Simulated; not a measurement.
# Collinear magnetic orders of GdSi2Ag2

A self-consistent run ends on one state, which hangs on the start. Several orders of GdSi2Ag2 are therefore started and their energies compared.

Method: PBEsol with U = 6 eV on Gd f; plane-wave spin-polarised DFT, collinear, default PAW files, self-consistent single point.

Most raw output is cut from this account.

The database entry behind the starting cell has ideal inner coordinates that were not refined, so it need not match the best structure at ambient conditions.

## Step 1: The starting structure

It takes space group I4/mmm (No. 139, tetragonal). The conventional cell has a = 4.151 Å, b = 4.151 Å, c = 10.709 Å, α = 90.00°, β = 90.00°, γ = 90.00°. Gd has 8 Si at 3.23 Å and 8 Ag at 3.39 Å nearest. Si has 4 Ag at 2.47 Å and 1 Si at 2.68 Å and 4 Gd at 3.23 Å nearest. Nearest to Ag lie 4 Si at 2.47 Å and 4 Ag at 2.94 Å and 4 Gd at 3.39 Å. Farther neighbours are not listed.

## Step 2: Run 1 (ferro +)

The first start has every moment pointing the same way.

Contents of input.yaml:

```yaml
crystal:
  lattice:
    - [-2.0755, 2.0755, 5.3545]
    - [2.0755, -2.0755, 5.3545]
    - [2.0755, 2.0755, -5.3545]
  atoms:
    - { symbol: Gd, position: [0.0, 0.0, 0.0], spin: 7.0 }
    - { symbol: Si, position: [0.375, 0.375, 0.0] }
    - { symbol: Si, position: [0.625, 0.625, 0.0] }
    - { symbol: Ag, position: [0.75, 0.25, 0.5] }
    - { symbol: Ag, position: [0.25, 0.75, 0.5] }
magnetization:
  spin_polarized: true
kpoints:
  mp_grid: { grid: [14, 14, 14] }
hamiltonian:
  xc: pbesol
  hubbard:
    sites: [{ species: Gd, l: f, u_eff: 6.0 }]
    projectors: ortho-atomic
scf:
  occupations: { method: fermi_dirac, width: 0.1 }
  lower_state_search: "off"
checkpoint:
  write: ground.run
  compress: false
  write_wavefunctions: false
  write_every: 100000
```

Started as:

```
dft run input.yaml --threads 4 --pin off --max-ram 8192MiB --backend cpu --events-out ev --progress --plain --runs-dir out
```

Run time: 61 s. Hardware: 4 threads of Arm Neoverse V1, shared host; peak memory 1.7 GiB.

Site moment by atom:

| atom | site moment (μB) |
| --- | --- |
| Gd1 | 7.11 |
| Si2 | -0.02 |
| Si3 | -0.02 |
| Ag4 | -0.01 |
| Ag5 | -0.01 |

The run ends ferromagnetic, with moments up to 7.11 μB.

## Step 3: Run 2 (antiferro q=(0,0,1/2) +−)

Wavevectors q are in fractions of the reciprocal vectors of the first cell as typed.

Now an order with opposed moments, at the same cutoff and smearing.

This order needs a doubled cell of 10 atoms.

input.yaml, the sections that differ from step 2:

```yaml
crystal:
  lattice:
    - [-2.0755, 2.0755, 5.3545]
    - [2.0755, -2.0755, 5.3545]
    - [4.151, 4.151, -10.709]
  atoms:
    - { symbol: Gd, position: [0.0, 0.0, 0.0], spin: 7.0 }
    - { symbol: Gd, position: [0.0, 0.0, 0.5], spin: -7.0 }
    - { symbol: Si, position: [0.375, 0.375, 0.0] }
    - { symbol: Si, position: [0.375, 0.375, 0.5] }
    - { symbol: Si, position: [0.625, 0.625, 0.0] }
    - { symbol: Si, position: [0.625, 0.625, 0.5] }
    - { symbol: Ag, position: [0.75, 0.25, 0.25] }
    - { symbol: Ag, position: [0.75, 0.25, 0.75] }
    - { symbol: Ag, position: [0.25, 0.75, 0.25] }
    - { symbol: Ag, position: [0.25, 0.75, 0.75] }
kpoints:
  mp_grid: { grid: [14, 14, 7] }
# magnetization, hamiltonian, scf, checkpoint: as in step 2
```

Run time: 1.7 min. Hardware: 4 threads; peak memory 4.7 GiB.

Site moment by atom:

| atom | site moment (μB) |
| --- | --- |
| Gd1 | 7.11 |
| Gd2 | -7.11 |
| Si3 | 0.00 |
| Si4 | 0.00 |
| Si5 | 0.00 |
| Si6 | 0.00 |
| Ag7 | 0.00 |
| Ag8 | 0.00 |
| Ag9 | 0.00 |
| Ag10 | 0.00 |

The run ends antiferromagnetic, with moments up to 7.11 μB, 0.114 meV an atom below the first run in free energy.

## Step 4: Order 3, typed as antiferro q=(1/2,1/2,1/2) +−

A self-consistent run from these starting moments shows which magnetic state they lead to.

The cell is doubled to 10 atoms to hold this order.

This run holds the same structure in another cell (a 6.106 → 12.212 Å, b 6.106 → 10.709 Å, c 12.212 → 4.151 Å, α 140.3 → 90.0°, β 140.3 → 70.1°, γ 57.5 → 28.7°).

input.yaml, the sections that differ from step 3:

```yaml
crystal:
  lattice:
    - [-4.151, 4.151, 10.709]
    - [0.0, 0.0, 10.709]
    - [0.0, 4.151, 0.0]
  atoms:
    - { symbol: Gd, position: [0.0, 0.0, 0.0], spin: 7.0 }
    - { symbol: Gd, position: [0.5, 0.0, 0.0], spin: -7.0 }
    - { symbol: Si, position: [0.0, 0.375, 0.0] }
    - { symbol: Si, position: [0.5, 0.375, 0.0] }
    - { symbol: Si, position: [0.0, 0.625, 0.0] }
    - { symbol: Si, position: [0.5, 0.625, 0.0] }
    - { symbol: Ag, position: [0.0, 0.25, 0.5] }
    - { symbol: Ag, position: [0.5, 0.25, 0.5] }
    - { symbol: Ag, position: [0.5, 0.75, 0.5] }
    - { symbol: Ag, position: [0.0, 0.75, 0.5] }
kpoints:
  mp_grid: { grid: [7, 14, 14] }
# magnetization, hamiltonian, scf, checkpoint: as in step 3
```

It took 70 s on 4 threads; peak memory 3.2 GiB; 4.6 min of CPU time.

Site moment by atom:

| atom | site moment (μB) |
| --- | --- |
| Gd1 | 7.11 |
| Gd2 | -7.11 |
| Si3 | 0.02 |
| Si4 | -0.02 |
| Si5 | 0.02 |
| Si6 | -0.02 |
| Ag7 | 0.00 |
| Ag8 | 0.00 |
| Ag9 | 0.00 |
| Ag10 | 0.00 |

The run ends antiferromagnetic, with moments up to 7.11 μB, 0.124 meV an atom below the first run in free energy.

## Step 5: Run 4 (antiferro q=(0,1/2,0) +−)

The cell is doubled to 10 atoms to hold this order.

This run holds the same structure in another cell (a 12.212 → 6.106 Å, b 10.709 → 12.212 Å, c 4.151 → 6.106 Å, α 90.0 → 140.3°, β 70.1 → 140.3°, γ 28.7 → 57.5°).

input.yaml, the sections that differ from step 4:

```yaml
crystal:
  lattice:
    - [-2.0755, 2.0755, 5.3545]
    - [4.151, -4.151, 10.709]
    - [2.0755, 2.0755, -5.3545]
  atoms:
    - { symbol: Gd, position: [0.0, 0.0, 0.0], spin: 7.0 }
    - { symbol: Gd, position: [0.0, 0.5, 0.0], spin: -7.0 }
    - { symbol: Si, position: [0.375, 0.1875, 0.0] }
    - { symbol: Si, position: [0.375, 0.6875, 0.0] }
    - { symbol: Si, position: [0.625, 0.3125, 0.0] }
    - { symbol: Si, position: [0.625, 0.8125, 0.0] }
    - { symbol: Ag, position: [0.75, 0.125, 0.5] }
    - { symbol: Ag, position: [0.75, 0.625, 0.5] }
    - { symbol: Ag, position: [0.25, 0.375, 0.5] }
    - { symbol: Ag, position: [0.25, 0.875, 0.5] }
kpoints:
  mp_grid: { grid: [14, 7, 14] }
# magnetization, hamiltonian, scf, checkpoint: as in step 4
```

Elapsed: 3.1 min, on 4 threads; peak memory 6.6 GiB.

The run ends antiferromagnetic, with moments up to 7.12 μB, 0.621 meV an atom below the first run in free energy.

## Step 6: The states side by side

Lowest of the starts tried; no proof of the ground state. Ranking, by row:

| typed order | final state | order kept | energy over the lowest (meV an atom) | energy (meV a magnetic atom) | largest moment (μB) | net moment (μB a cell) | atoms |
| --- | --- | --- | --- | --- | --- | --- | --- |
| antiferro q=(0,1/2,0) +- | antiferromagnetic | yes | 0 | 0 | 7.122 | 0 | 10 |
| antiferro q=(1/2,1/2,1/2) +- | antiferromagnetic | yes | 0.497 | 2.485 | 7.114 | 0 | 10 |
| antiferro q=(0,0,1/2) +- | antiferromagnetic | yes | 0.507 | 2.534 | 7.114 | 0 | 10 |
| ferro + | ferromagnetic | yes | 0.621 | 3.103 | 7.11 | 7.117 | 5 |

## Step 7: Outcome

| Property | Result |
| --- | --- |
| lowest state found | antiferromagnetic (typed antiferro q=(0,1/2,0) +−) |
| largest site moment in that state | 7.12 μB |
| net moment a cell in that state | 0 μB |
| next state | antiferromagnetic, 2.49 meV a magnetic atom higher |

What this shows: Of the runs that finished, the antiferromagnetic state from the start «antiferro q=(0,1/2,0) +−» lies lowest, with moments up to 7.12 μB, 2.5 meV a magnetic atom below the next, another antiferromagnetic state. The moments on Gd change by no more than 1 % between the orders, so they keep their size.

What this leaves open: Only free energies at a smearing of 0.1 eV are compared; with states at the Fermi level the differences shift at zero width. Only 4 distinct collinear end states were compared; further patterns, canted and longer-period orders are not in the ranking. The cell is a database entry; whether it is the phase that this substance takes at low temperature was not checked, so the results belong to this structure alone. The program's own search for lower states was off in the run that this rests on. The 4f shell is half filled, so it carries no orbital moment to first order.

[Logs and program files are shortened in this print: banners, set-up blocks, solver, clock and traceback lines can be left out without a mark of their own.]

[Logs are printed without paths, hosts, clocks, repeated set-up lines and the standing remarks that a program may print on its own settings, such as how far it seeks lower states.]

[Hosts, paths, dates, database ids (printed as entryN), source tags and the programs' standing remarks are cut or masked in the printed files.]

[Where a cell is said to come from a database of computed structures, the database is the Materials Project.]
